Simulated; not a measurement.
# Angle-resolved view of the (111) face of CsCl-type NbRu (slab Nb5Ru6), part 2 of 2

How far below the vacuum do the levels of the (111) face of CsCl-type NbRu (slab Nb5Ru6) lie, and where along the normal do they sit?

DFT, PBEsol, plane-wave PAW, default files, scalar-relativistic (the session's first sound run).

So far, work function, upper face (eV): step 3 (relaxing the atoms) 4.44.

## 4. Layer-resolved bands, DOS and potential (continued)

Shapes are the site's partial DOS without matrix elements, which overweights lines from ligand s bands. Table of intensity by emission energy less the core level's binding energy, zero at the Fermi level; read off at these points; values in % of the unpolarised maximum:

| emission energy less the core level's binding energy (eV) | Ru L-beta2 | Nb L-beta2 |
| --- | --- | --- |
| -8.50 | 6.86 | 6.38 |
| -8.00 | 8.45 | 8.03 |
| -7.50 | 10.7 | 10.5 |
| -7.00 | 14.0 | 14.2 |
| -6.50 | 19.1 | 20.4 |
| -6.00 | 27.1 | 31.1 |
| -5.50 | 39.0 | 47.8 |
| -5.00 | 53.9 | 67.4 |
| -4.50 | 69.3 | 83.5 |
| -4.00 | 83.4 | 94.5 |
| -3.50 | 94.2 | 99.9 |
| -3.42 | 95.4 | 100.0 |
| -3.00 | 99.4 | 96.7 |
| -2.72 | 100.0 | 92.7 |
| -2.50 | 99.2 | 88.8 |
| -2.00 | 93.3 | 77.4 |
| -1.50 | 83.1 | 64.4 |
| -1.00 | 69.7 | 53.6 |
| -0.50 | 55.6 | 47.2 |
| 0.00 | 41.5 | 38.0 |
| 0.50 | 28.7 | 25.3 |
| 1.00 | 19.9 | 16.4 |

Sums over each group's atoms; left-over states aren't shared out by site. Site centres, by row:

```
       group  element  shell  occupied states  centre of occupied part (eV)  centre up to the window's top (eV)
     layer 1       Ru     5s            0.703                        -2.636                              -1.984
     layer 1       Ru     4d             7.26                        -2.342                              -2.116
     layer 2       Nb     5s           0.8515                        -2.959                              -2.674
     layer 2       Nb     4d            3.937                        -2.641                              -1.665
     layer 3       Ru     5s           0.6869                        -3.785                              -3.215
     layer 3       Ru     4d            7.258                        -2.703                              -2.253
      middle       Ru     5s            1.367                        -4.213                               -3.87
      middle       Ru     4d            14.48                        -3.154                              -2.606
      middle       Nb     5s           0.7337                        -4.388                              -4.102
      middle       Nb     4d            4.034                        -3.097                              -1.883
other layers       Nb     5s            2.341                        -3.745                              -3.424
other layers       Nb     4d            11.98                        -3.138                              -2.148
other layers       Ru     5s             1.39                        -3.204                              -2.565
other layers       Ru     4d            14.52                        -2.523                              -2.187
```

Shapes are the site's partial DOS without matrix elements, which overweights lines from ligand s bands. Emission peaks, by row:

```
      line  energy (eV)  height (%)
Ru L-beta2        -2.75         100
Nb L-beta2        -3.45         100
```

The spectra weight each projected shell by its atomic cross section (Dirac–Hartree–Slater) and angular factor, for linear light with the analyser at 10° from the polarisation. Broadening, on top of any smearing of the DOS itself: a Gaussian of 0.45 eV and a Lorentzian of 0.1 eV plus 0.03 times the binding energy (full widths), Fermi edge at 300 K. Each atom is damped by exp[−depth/(λ cos θ)], θ = 30° from the normal, λ from the universal curve. Curves are cut 10 eV under the photon energy, above any shell that the free atom's threshold puts out of reach, or at the lower edge of the window: 8.9 eV at 21.2 eV, 8.9 eV at 150 eV, 8.9 eV at 1486.7 eV and 8.9 eV at 8047.8 eV. A star in tables and legends marks shells that hold the states left over by the projection (1.1 % of the filled ones), a stand-in for orbitals that the files don't project on. Dipole terms alone, which is rough above 3 keV; no background, satellites or final-state effects.

Share of each shell in the spectrum's area (%), by photon energy:

```
shell  21.2 eV  150 eV  1486.7 eV  8047.8 eV
Ru 5s      0.1     3.2        1.9       19.1
Ru 4d     55.2    61.2       78.6       55.4
Nb 5s      0.1     2.6        1.5       14.3
Nb 4d     44.6    32.9       17.9       10.5
```

Cross sections used, in Mb an electron:

| shell | 21.2 eV | 150 eV | 1486.7 eV | 8047.8 eV |
| --- | --- | --- | --- | --- |
| Ru 5s | 0.017 | 0.0090 | 2.4e-4 | 8.8e-6 |
| Ru 4d | 3.8 | 0.047 | 0.0013 | 4.3e-6 |
| Nb 5s | 0.024 | 0.0080 | 2.0e-4 | 7.0e-6 |
| Nb 4d | 5.1 | 0.044 | 6.5e-4 | 1.8e-6 |

Regions along c: top from 13.8 to 19.7 Å, middle from 9.7 to 13.5 Å.

States with weight above 0.08 nearest the zero at K of the zone, within the window kept, -7.1 to 1.3 eV (levels that the program groups as degenerate share a row):

```
E (eV)  weight, total  weight, top  weight, middle
 -1.15           2.00         0.70            0.51
 -0.51           2.00         0.78            0.34
 -0.15           2.00         0.62            0.69
  0.02           1.00         0.36            0.21
  0.07           1.00         0.44            0.09
  0.43           2.00         0.48            0.92
  0.65           1.00         0.22            0.48
  0.68           1.00         0.16            0.56
  0.89           2.00         0.60            0.74
  1.10           2.00         0.61            0.68
```

States with weight above 0.08 nearest the zero at Γ of the zone, within the window kept, -7.1 to 1.3 eV (levels that the program groups as degenerate share a row):

```
E (eV)  weight, total  weight, top  weight, middle
 -1.65           2.00         0.86            0.23
 -1.65           2.00         0.93            0.10
 -1.37           1.00         0.39            0.13
 -0.28           2.00         0.91            0.09
 -0.27           2.00         0.91            0.09
  0.04           1.00         0.40            0.19
  0.33           2.00         0.20            1.47
  0.43           1.00         0.41            0.15
  0.85           2.00         0.18            1.58
  1.19           2.00         0.79            0.26
```

The largest force component on a free atom is 0.005 eV/Å, so the atoms are at rest for these settings too. At the Fermi level the DOS is 12.32 states/eV a cell, and on the broadened curves Ru 4d holds 45 % of the total there.

## 5. With spin–orbit coupling

This step: DFT, PBEsol, plane-wave PAW, default files, with spin-orbit coupling.

Spin–orbit coupling splits and shifts levels of heavy atoms, so the bands are solved again with spinors.

Input file input.yaml:

```yaml
crystal:
  lattice:
    - [4.5028559826, 0.0, 0.0]
    - [2.2514279913, 3.8995876705, 0.0]
    - [0.0, 0.0, 23.1914162855]
  atoms:
    - { symbol: Ru, position: [0.3333333333, 0.3333333333, 0.6772561152] }
    - { symbol: Nb, position: [0.6666666667, 0.6666666667, 0.6546084662] }
    - { symbol: Ru, position: [0.0, 0.0, 0.6153817192] }
    - { symbol: Nb, position: [0.3333333333, 0.3333333333, 0.5775317579] }
    - { symbol: Ru, position: [0.6666666667, 0.6666666667, 0.539632837] }
    - { symbol: Nb, position: [0.0, 0.0, 0.5] }
    - { symbol: Ru, position: [0.3333333333, 0.3333333333, 0.460367163] }
    - { symbol: Nb, position: [0.6666666667, 0.6666666667, 0.4224682421] }
    - { symbol: Ru, position: [0.0, 0.0, 0.3846182808] }
    - { symbol: Nb, position: [0.3333333333, 0.3333333333, 0.3453915338] }
    - { symbol: Ru, position: [0.6666666667, 0.6666666667, 0.3227438848] }
kpoints:
  mp_grid: { grid: [12, 12, 1] }
  band_path:
    path:
      - [0.6666666666667, 0.3333333333333, 0.0]
      - [0.0, 0.0, 0.0]
      - [0.5, 0.0, 0.0]
      - [0.6666666666667, 0.3333333333333, 0.0]
    npoints: 20
scf:
  occupations: { method: fermi_dirac, width: 0.05 }
  n_extra_bands: 24
hamiltonian:
  xc: pbesol
  pseudopotentials: { kind: paw_fr }
output:
  forces: true
  write_potential: true
  volumetric_format: []
  fatbands: true
magnetization:
  noncollinear: true
  spin_orbit: true
```

Run with:

```bash
$ dft run input.yaml --threads 4 --pin off --max-ram 14336MiB --backend cpu --events-out ev --progress --plain --runs-dir out
```

Run time: 19 min. Hardware: 4 threads of Arm Neoverse V2, shared host; peak memory 6.3 GiB.

Numbers from this step:

```yaml
free_energy: -57386.4290 eV
energy_at_zero_smearing: -57386.3776 eV
smearing_term_ts: 0.1029 eV
work_function_upper_face: 4.440 eV
work_function_lower_face: 4.440 eV
```

Electronic bands along the path, in eV, zero at the Fermi level; # counts the bands kept:

| point | #57 | #58 | #59 | #60 | #61 | #62 | #63 | #64 |
| --- | --- | --- | --- | --- | --- | --- | --- | --- |
| K | -0.17 | -0.17 | -0.12 | -0.12 | 0.02 | 0.02 | 0.07 | 0.07 |
| halfway | -0.12 | -0.12 | 0.02 | 0.02 | 0.12 | 0.12 | 0.32 | 0.32 |
| Γ | -0.27 | -0.27 | -0.26 | -0.26 | 0.04 | 0.04 | 0.31 | 0.31 |
| halfway | -0.32 | -0.32 | 0.03 | 0.03 | 0.23 | 0.23 | 0.29 | 0.29 |
| M | -0.24 | -0.24 | -0.08 | -0.08 | 0.28 | 0.28 | 0.40 | 0.40 |
| halfway | -0.07 | -0.07 | 0.05 | 0.05 | 0.17 | 0.17 | 0.37 | 0.37 |
| K | -0.17 | -0.17 | -0.12 | -0.12 | 0.02 | 0.02 | 0.07 | 0.07 |

Side by side:

| quantity | this run | base run | difference |
| --- | --- | --- | --- |
| work function, upper face (eV) | 4.4399 | 4.4383 | 0.00160 |
| work function, lower face (eV) | 4.4399 | 4.4383 | 0.00160 |

Of the bands kept, 2 cross the Fermi level on this path (spinor bands, one electron each).

## 6. Spin texture

Spinor states on a small grid round the zone centre. With an inversion centre and no moments every level is a pair of opposite spins, so no net spin is expected.

Edit input.yaml of step 5 so:

```diff
@@ -21,7 +21,12 @@
     path:
-      - [0.6666666666667, 0.3333333333333, 0.0]
-      - [0.0, 0.0, 0.0]
-      - [0.5, 0.0, 0.0]
-      - [0.6666666666667, 0.3333333333333, 0.0]
-    npoints: 20
+      - [-0.1074978, -0.1468447, 0.0]
+      - [-0.0806233, -0.1334075, 0.0]
+      - [-0.0537489, -0.1199702, 0.0]
+      - [-0.0268744, -0.106533, 0.0]
+      - [0.0, -0.0930958, 0.0]
+      - [0.0268744, -0.0796586, 0.0]
+      # [... 73 more points ...]
+      - [0.0806233, 0.1334075, 0.0]
+      - [0.1074978, 0.1468447, 0.0]
+    npoints: 1
 scf:
```

Run time: 24 min. Hardware: 4 threads; peak memory 7.3 GiB.

The spin that the program lists for each member of a degenerate pair is arbitrary, and the pair's sum vanishes, so no texture is drawn.

## 7. Other settings: hamiltonian.hubbard and scf.initial_density.chi_scale = 0.3

This step: DFT, PBEsol, plane-wave PAW, default files, scalar-relativistic; changed: hamiltonian.hubbard = {"sites": [{"species": "Ru", "l": "d", "u_eff": 8.0}], "double_counting": "fll"}, scf.initial_density.chi_scale = 0.3.

Some settings are changed to see whether the read-outs move.

Edit input.yaml of step 6 so:

```diff
@@ -19,20 +19,10 @@
   mp_grid: { grid: [12, 12, 1] }
-  band_path:
-    path:
-      - [-0.1074978, -0.1468447, 0.0]
-      - [-0.0806233, -0.1334075, 0.0]
-      - [-0.0537489, -0.1199702, 0.0]
-      - [-0.0268744, -0.106533, 0.0]
-      - [0.0, -0.0930958, 0.0]
-      - [0.0268744, -0.0796586, 0.0]
-      # [... 73 more points ...]
-      - [0.0806233, 0.1334075, 0.0]
-      - [0.1074978, 0.1468447, 0.0]
-    npoints: 1
 scf:
   occupations: { method: fermi_dirac, width: 0.05 }
-  n_extra_bands: 24
+  n_extra_bands: 12
+  initial_density: { chi_scale: 0.3 }
 hamiltonian:
   xc: pbesol
-  pseudopotentials: { kind: paw_fr }
+  pseudopotentials: { kind: paw }
+  hubbard: { sites: [{ species: Ru, l: d, u_eff: 8.0 }], double_counting: fll }
 output:
@@ -41,5 +31,6 @@
   volumetric_format: []
-  fatbands: true
-magnetization:
-  noncollinear: true
-  spin_orbit: true
+  dos:
+    projected: true
+    de: 0.05
+    e_range: [-30, 12]
+    method: { smearing: { sigma: 0.15, scheme: gaussian } }
```

Elapsed: 30 s, on 4 threads; peak memory 1.7 GiB.

This step gave:

* free energy: -57328.6816 eV
* energy at zero smearing: -57328.6373 eV
* smearing term TS: 0.08849 eV
* Fermi energy: 5.891 eV
* share of occupied states in no projected shell: 0.0109 of the occupied states in the window
* DOS at the Fermi level: 11.32 states/eV/cell
* work function, upper face: 4.828 eV
* work function, lower face: 4.828 eV

The DOS has structure finer than the step of the table below, so its rows give means over 0.5 eV, whole bins alone (the curve runs from -8.62 to 0.975 eV). Peaks (eV: height): total -4.72: 18.9, -3.33: 16.9, -0.23: 14.3, 0.47: 18.6; Ru 4d -4.72: 12.6, -3.92: 11.6, -3.33: 11.6, 0.57: 6.23; Nb 4d -4.72: 5.12, 0.47: 11.0; Ru 5s -5.53: 0.831, -4.42: 1.01, -2.92: 1.01, -0.23: 0.774; Nb 5s -5.53: 1.40, -3.02: 0.624, -2.12: 0.568, -0.23: 1.12.

* holds the states left over by the projection beside any projected weight of its own, shared among the starred shells. The DOS by E, zero at the Fermi level; means over each step; values in states/eV/cell:

```csv
E (eV),total,Ru 4d,Nb 4d,Ru 5s,Nb 5s,Nb 5p*,Ru 5p*
-7.5,0,0,0,1.3e-6,1.9e-6,0,0
-7.0,0.200,0.0773,0.0208,0.0364,0.0634,9.9e-4,6.6e-4
-6.5,2.80,1.61,0.404,0.227,0.531,0.0164,0.00967
-6.0,6.75,4.34,0.881,0.397,1.05,0.0543,0.0326
-5.5,12.9,8.35,2.36,0.737,1.22,0.146,0.0769
-5.0,17.9,12.0,4.72,0.569,0.397,0.147,0.0667
-4.5,16.0,10.6,4.04,0.858,0.274,0.146,0.0592
-4.0,15.5,10.8,3.61,0.603,0.316,0.110,0.0801
-3.5,16.2,11.0,4.00,0.476,0.433,0.140,0.139
-3.0,14.7,9.86,3.03,0.879,0.556,0.194,0.156
-2.5,14.0,8.99,3.35,0.860,0.435,0.189,0.162
-2.0,8.59,4.21,2.84,0.722,0.502,0.156,0.159
-1.5,4.62,1.84,1.69,0.399,0.424,0.126,0.140
-1.0,2.41,0.930,0.821,0.241,0.308,0.0517,0.0555
-0.5,6.89,2.43,3.43,0.355,0.487,0.0827,0.109
0.0,12.1,4.87,5.63,0.586,0.680,0.150,0.196
0.5,16.6,5.59,9.69,0.555,0.361,0.182,0.238
```

The two runs compared:

```csv
quantity,this run,base run,difference
"work function, upper face (eV)",4.8282,4.4383,0.390
"work function, lower face (eV)",4.8282,4.4383,0.390
DOS at the Fermi level (states/eV/cell),11.321,12.322,-1.00
```

The two runs differ clearly in the work function, upper face: 4.83 eV against 4.44 eV.

The work function move by 0.39 eV at most against the base run.

## 8. Outcome

| Property | Result |
| --- | --- |
| work function | 4.44 eV |
| Ru 4d centre of the filled part above −10 eV, from the plotted curve, middle | -3.15 eV |
| Ru 4d centre of the filled part above −10 eV, from the plotted curve, layer 3 | -2.69 eV |
| Ru 4d centre of the filled part above −10 eV, from the plotted curve, layer 1 | -2.34 eV |
| Nb 4d centre of the filled part above −10 eV, from the plotted curve, middle | -3.08 eV |

The Fermi level of the (111) face of CsCl-type NbRu (slab Nb5Ru6) lies 4.44 eV below the vacuum. Only the strongest levels a point were stored, too few to count surface states. In the main run, from 1486.7 eV towards hard X-rays the Ru 5s share grows by 17 points, as its cross section falls more slowly with photon energy than those of the shells it gains on. With spin-orbit coupling on, the work function stays within 0.02 eV. Small or evenly spaced maxima in the DOS and spectra can be ripples of the k-mesh or the slab's few quantum-well levels. The slab's own atoms span 8.2 Å, so bulk bands appear as a few quantum-well levels, and states of the two faces can mix.

[Logs are printed without paths, hosts, clocks, repeated set-up lines and the standing remarks that a program may print on its own settings, such as how far it seeks lower states.]

[Hosts, paths, dates, database ids (printed as entryN), source tags and the programs' standing remarks are cut or masked in the printed files.]

[Maps of the electrostatic potential energy from the program leave out the sawtooth potential of an applied field or a dipole correction, so their vacuum need not be flat; work functions include it.]
